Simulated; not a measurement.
# ZnH2O2 (model structure) sheet: optical absorption

A sheet has no bulk dielectric constant, so the results for ZnH2O2 (model structure) are given per area. The cell was made here by substitution or stacking, whether or not such a phase is known.

Method: DFT, PBE, plane-wave PAW, default files, scalar-relativistic, independent-particle optical response without local fields.

This is a report of a sequence of runs, with most program output left out.

## Step 1: Set-up

The cell holds 5 atoms: 1 Zn, 2 O and 2 H. Cell: a = 3.376 Å, b = 3.376 Å, c = 31.558 Å, α = 90.0°, β = 90.0°, γ = 59.1°. All Cd replaced by Zn in a single layer of CdH2O2. Vacuum lies along c. The height across the vacuum is the one that the program set for its solve, not the one typed.

## Step 2: Relaxation

The structure was built or cut out here, so it is relaxed before any spectrum is computed.

This step: DFT, PBE, plane-wave PAW, default files, scalar-relativistic, relaxation.

Contents of input.yaml:

```yaml
crystal:
  lattice:
    - [3.37562704, 0.0, 0.0]
    - [1.73204295, 2.89739283, 0.0]
    - [0.0, 0.0, 20.12061827]
  atoms:
    - { symbol: Zn, position: [0.31739198, 0.32824498, 0.5] }
    - { symbol: O, position: [0.0, 0.0, 0.55283719] }
    - { symbol: O, position: [0.64563695, 0.64563695, 0.44716281] }
    - { symbol: H, position: [0.09091684, 0.91059284, 0.59639944] }
    - { symbol: H, position: [0.73504411, 0.55472011, 0.40360056] }
  periodic: [true, true, false]
kpoints:
  mp_grid: { grid: [9, 9, 1] }
scf:
  occupations: { method: fermi_dirac, width: 0.05 }
hamiltonian:
  xc: pbe
  pseudopotentials: { kind: paw }
output:
  forces: true
  stress: true
relax:
  f_tol: 0.02
  max_steps: 50
  cell: {}
```

Launch:

```
dft run input.yaml --threads 4 --pin off --max-ram 8192MiB --backend cpu --events-out ev --progress --plain --runs-dir out
```

Elapsed: 14 s, on 4 threads of Intel Xeon 6975P-C (Granite Rapids), shared host; peak memory 0.66 GiB.

With the open boundary the program solves in a cell lengthened to 31.6 Å along the normal; volumes below are of that cell.

Step by step:

| step | energy less that of the first step (eV) | largest force component (eV/Å) | volume (Å³) |
| --- | --- | --- | --- |
| 1 | 0.0000 | 2.8441 | 308.66 |
| 2 | -0.2237 | 0.4379 | 298.52 |
| 3 | -0.2347 | 1.6526 | 286.46 |
| 4 | -0.2854 | 0.3727 | 284.02 |
| 5 | -0.2927 | 0.0488 | 288.53 |
| 6 | -0.2936 | 0.0014 | 287.76 |
| 7* | -0.2822 | 0.0043 | 287.76 |
| 8 | -0.2835 | 0.0001 | 286.55 |
| 9* | -0.2825 | 0.0003 | 286.55 |

Relaxation steps marked * repeat the geometry before them on a plane-wave basis chosen anew for their cell, so energy and pressure can jump there.

The run keeps the 2 symmetry operations that it works with, so distortions that break them were not tested.

| cell as run | before | after | change |
| --- | --- | --- | --- |
| a (Å) | 3.376 | 3.238 | -4.1 % |
| b (Å) | 3.376 | 3.238 | -4.1 % |
| γ (°) | 59.13 | 60.01 | +1.5 % |

The atoms that moved most (Å, along periodic axes as changes of fractional coordinates times the final cell, across vacuum about the mean position):

| atom | dx | dy | dz | length |
| --- | --- | --- | --- | --- |
| H5 | -0.033 | 0.186 | -0.055 | 0.197 |
| H4 | -0.143 | 0.124 | 0.055 | 0.197 |
| O3 | 0.107 | -0.069 | 0.035 | 0.133 |
| O2 | 0.005 | -0.128 | -0.035 | 0.133 |
| Zn1 | 0.065 | -0.114 | 0.000 | 0.131 |

Final coordinates:

```xyz
5
Lattice="3.2378 -0.0249 0.0000 1.6399 2.7918 0.0000 0.0000 0.0000 31.5585" Properties=species:S:1:pos:R:3
Zn    1.6305    0.7947   10.0603
O     0.0046   -0.1276   11.0880
O     3.2564    1.7170    9.0326
H     1.6448    2.6644   12.0552
H     3.2561    1.7168    8.0655
```

The relaxation ends with a largest force component of 3.4e-4 eV/Å.

## Step 3: Ground state and bands

The self-consistent density comes first; it also tells whether there is a gap, which decides the occupations and the need for a Drude term.

This step: DFT, PBE, plane-wave PAW, default files, scalar-relativistic, ground state.

The cell differs from the one that the last finished run ended in (c 31.558 → 18.990 Å).

Contents of input.yaml:

```yaml
crystal:
  lattice:
    - [3.2377604802, -0.0248922568, 0.0]
    - [1.6399375588, 2.7918304666, 0.0]
    - [0.0, 0.0, 18.99]
  atoms:
    - { symbol: Zn, position: [0.3577933323, 0.2878436197, 0.5] }
    - { symbol: O, position: [0.0244717126, -0.0454879053, 0.5541185915] }
    - { symbol: O, position: [0.6911248573, 0.6211652394, 0.4458814085] }
    - { symbol: H, position: [0.0245269761, 0.9545639503, 0.6050471794] }
    - { symbol: H, position: [0.6910730017, 0.6211099759, 0.3949528206] }
kpoints:
  mp_grid: { grid: [9, 9, 1] }
  band_path:
    path:
      - [0.0, 0.0, 0.0]
      - [0.33336781, -0.33336781, 0.0]
      - [0.66663219, 0.33336781, 0.0]
      - [0.5, 0.5, 0.0]
      - [0.0, 0.0, 0.0]
    npoints: 15
scf:
  occupations: { method: fermi_dirac, width: 0.05 }
  n_extra_bands: 9
hamiltonian:
  xc: pbe
  pseudopotentials: { kind: paw }
output:
  forces: true
  stress: true
  populations: true
  write_bands: true
```

The job ended after 1.5 s (4 threads; peak memory 0.55 GiB).

This step gave:

* free energy: -4486.2195 eV
* Fermi energy: -0.7798 eV
* gap by band count: 2.366 eV
* electrons: 26
* symmetry operations: 4
* gap on the k-mesh: 2.366 eV
* gap on the path: 2.366 eV
* least direct gap on the path: 2.366 eV

There is a gap, 2.37 eV on the path, so no carriers' term is needed.

Electronic bands along the path, in eV, zero at the Fermi level; v1 is the highest filled band, c1 the lowest empty one:

| point | v4 | v3 | v2 | v1 | c1 | c2 | c3 | c4 |
| --- | --- | --- | --- | --- | --- | --- | --- | --- |
| Γ | -2.22 | -2.22 | -1.26 | -1.26 | 1.11 | 1.87 | 2.81 | 3.75 |
| 0.53 of the way | -3.91 | -3.28 | -1.99 | -1.77 | 3.32 | 3.51 | 4.71 | 5.53 |
| X | -4.53 | -3.39 | -2.40 | -2.40 | 6.55 | 6.55 | 6.92 | 7.78 |
| 0.47 of the way | -3.97 | -3.44 | -3.23 | -1.27 | 5.25 | 5.43 | 6.41 | 6.53 |
| A1 | -4.53 | -3.39 | -2.40 | -2.40 | 6.55 | 6.55 | 6.92 | 7.78 |
| 0.47 of the way | -4.18 | -3.69 | -2.69 | -1.79 | 5.77 | 5.89 | 6.78 | 6.92 |
| Y | -3.98 | -3.33 | -3.33 | -1.26 | 5.24 | 5.42 | 6.41 | 6.53 |
| 0.47 of the way | -3.64 | -2.74 | -2.51 | -1.29 | 2.84 | 3.12 | 4.25 | 5.09 |
| Γ | -2.22 | -2.22 | -1.26 | -1.26 | 1.11 | 1.87 | 2.81 | 3.75 |

## Step 4: Spectrum

The spectrum is a sum over vertical transitions between filled and empty bands at the fixed density, so many empty bands are needed.

This step: DFT, PBE, plane-wave PAW, default files, scalar-relativistic, independent-particle optical response without local fields.

input.yaml, the sections that differ from step 3:

```yaml
kpoints:
  mp_grid: { grid: [9, 9, 1] }
scf:
  occupations: { method: fixed }
output:
  optics:
    e_range: [0, 15]
    de: 0.05
    sigma: 0.1
    nscf_kmesh: { grid: [15, 15, 1] }
    bands: { spectra_wanted_up_to: 15 }
# crystal, hamiltonian: as in step 3
```

Wall time 11 s (4 threads); peak memory 1.2 GiB.

Read-outs, printed or worked out from the files:

| Quantity | Value |
| --- | --- |
| static polarisability along x | 0.9402 Å |
| onset (0.5 % absorbance, or the direct gap if higher) | 3.105 eV |
| strongest absorbance peak | 14.24 eV |
| peak absorbance | 11.39 % |
| least direct gap on the mesh | 2.366 eV |
| bands summed | 49 |
| spectra valid up to | 20.83 eV |
| program's estimate of the k-sum error in Im epsilon | 0.13 % |
| electrons in the f-sum | 8.599 |

The absorbance of the free sheet, E ∥ x or y has structure finer than the step of the table below, so its rows give means over 0.5 eV, whole bins alone (the curve runs from 0 to 15 eV). Peaks (eV: height): 9.35: 6.49, 10.90: 6.25, 14.25: 11.4, 14.90: 10.1.

Table of absorbance of the free sheet, E ∥ x or y by photon energy; means over each step:

| photon energy (eV) | absorbance of the free sheet, E ∥ x or y (%) |
| --- | --- |
| 2.0 | 6.6e-5 |
| 2.5 | 0.0822 |
| 3.0 | 0.410 |
| 3.5 | 1.89 |
| 4.0 | 1.57 |
| 4.5 | 1.19 |
| 5.0 | 1.31 |
| 5.5 | 1.49 |
| 6.0 | 1.71 |
| 6.5 | 2.49 |
| 7.0 | 2.97 |
| 7.5 | 3.10 |
| 8.0 | 3.54 |
| 8.5 | 5.03 |
| 9.0 | 5.92 |
| 9.5 | 5.96 |
| 10.0 | 5.61 |
| 10.5 | 5.20 |
| 11.0 | 5.84 |
| 11.5 | 5.32 |
| 12.0 | 4.89 |
| 12.5 | 6.10 |
| 13.0 | 6.25 |
| 13.5 | 7.26 |
| 14.0 | 8.66 |
| 14.5 | 8.95 |

The Im polarisability per area, E ∥ x or y has structure finer than the step of the table below, so its rows give means over 0.5 eV, whole bins alone (the curve runs from 0 to 15 eV). Peaks (eV: height): 3.45: 1.01, 9.25: 1.18, 10.85: 0.963, 14.25: 1.42, 14.90: 1.19.

Table of Im polarisability per area, E ∥ x or y by photon energy; means over each step:

photon energy (eV), Im polarisability per area, E ∥ x or y (Å) and a bar:
```
      2.0       0.00 
      2.5       0.05 #
      3.0       0.21 ######
      3.5       0.86 ########################
      4.0       0.63 #################
      4.5       0.42 ############
      5.0       0.42 ###########
      5.5       0.43 ############
      6.0       0.45 ############
      6.5       0.62 #################
      7.0       0.69 ###################
      7.5       0.67 ##################
      8.0       0.72 ####################
      8.5       0.98 ###########################
      9.0       1.10 ##############################
      9.5       1.05 #############################
     10.0       0.93 #########################
     10.5       0.82 ######################
     11.0       0.89 ########################
     11.5       0.77 #####################
     12.0       0.67 ##################
     12.5       0.82 ######################
     13.0       0.81 ######################
     13.5       0.91 #########################
     14.0       1.07 #############################
     14.5       1.07 #############################
```

Re polarisability per area, E ∥ x or y against photon energy:

photon energy (eV), Re polarisability per area, E ∥ x or y (Å) and a bar from the least value:
```
      0.0       0.94 #######################
      0.5       0.95 #######################
      1.0       0.96 #######################
      1.5       1.00 ########################
      2.0       1.07 #########################
      2.5       1.22 ###########################
      3.0       1.42 ##############################
      3.5       1.13 ##########################
      4.0       0.73 ####################
      4.5       0.74 ####################
      5.0       0.95 #######################
      5.5       0.82 #####################
      6.0       1.01 ########################
      6.5       0.86 ######################
      7.0       0.89 ######################
      7.5       0.80 #####################
      8.0       0.93 #######################
      8.5       0.85 #####################
      9.0       0.67 ###################
      9.5       0.27 #############
     10.0       0.33 ##############
     10.5       0.24 ############
     11.0       0.19 ###########
     11.5       0.19 ############
     12.0       0.29 #############
     12.5       0.36 ##############
     13.0       0.24 ############
     13.5       0.28 #############
     14.0       0.27 #############
     14.5      -0.28 ####
     15.0      -0.57
```

## Step 5: Static response with local fields

Perturbation theory gives the static response with local fields and the functional's kernel, and it needs no empty bands.

This step: DFT, PBE, plane-wave PAW, default files, scalar-relativistic, static field response by perturbation theory with local fields.

Changes to input.yaml since step 4:

```diff
@@ -11,2 +11,3 @@
     - { symbol: H, position: [0.6910730017, 0.6211099759, 0.3949528206] }
+  periodic: [true, true, false]
 kpoints:
@@ -18,8 +19,2 @@
   pseudopotentials: { kind: paw }
-output:
-  optics:
-    e_range: [0, 15]
-    de: 0.05
-    sigma: 0.1
-    nscf_kmesh: { grid: [15, 15, 1] }
-    bands: { spectra_wanted_up_to: 15 }
+dielectric: {}
```

It took 23 s on 4 threads; peak memory 1.4 GiB.

Read-outs, printed or worked out from the files:

```
static polarisability along x : 0.9277 Å
```

Polarisability per area with local fields (Å):

```
0.9277 0.0000 0.0000
0.0000 0.9277 0.0000
0.0000 0.0000 0.2850
```

Diagonal elements. Born, by row:

| atom | Z*xx (e) | Z*yy (e) | Z*zz (e) |
| --- | --- | --- | --- |
| Zn1 | 2.445 | 2.445 | 0.591 |
| O2 | -1.496 | -1.496 | -0.321 |
| O3 | -1.496 | -1.496 | -0.321 |
| H4 | 0.273 | 0.273 | 0.025 |
| H5 | 0.273 | 0.273 | 0.025 |

The principal values of the polarisability per area with local fields are 0.2850, 0.9277 and 0.9277 Å.

## Step 6: What came out

| Item | Value |
| --- | --- |
| gap on the path | 2.37 eV |
| least direct gap on the path | 2.37 eV |
| static polarisability along x | 0.940 Å |
| onset (0.5 % absorbance, or the direct gap if higher) | 3.11 eV |
| strongest absorbance peak | 14.2 eV |
| peak absorbance | 11.4 % |
| static polarisability along x (static response with local fields) | 0.928 Å |

In words: At this level (PBE, independent particles) the ZnH2O2 sheet has a static in-plane polarisability of 0.94 Å (0.93 Å with local fields) and absorbs 0.0 % of green light at normal incidence. The gap on the path is direct, 2.37 eV. The absorbance passes 0.5 % only at 3.11 eV, 0.74 eV above the least direct gap: the lowest transitions are weak or forbidden for this polarisation, or few states take part. In the base run the highest peak of the absorbance is 11.4 % of normally incident light, at 14.24 eV (E ∥ x, up to 15 eV). With local fields and the functional's kernel the static response is 0.928 against 0.940 for independent particles (-1 %). In the base spectrum excitons and phonon-assisted transitions are missing, and so are local fields; PBE gaps are as a rule too small, which pulls the onset down and the polarisability up. In the base run ε includes the program's bounded estimate of what the bands above those summed add. In the base run the cell is 19.0 Å high, and the in-plane polarisability is (ε − 1) times that height over 4π; a run in another cell uses its own height.

[Logs are printed without paths, hosts, clocks, repeated set-up lines and the standing remarks that a program may print on its own settings, such as how far it seeks lower states.]

[Hosts, paths, dates, database ids (printed as entryN), source tags and the programs' standing remarks are cut or masked in the printed files.]
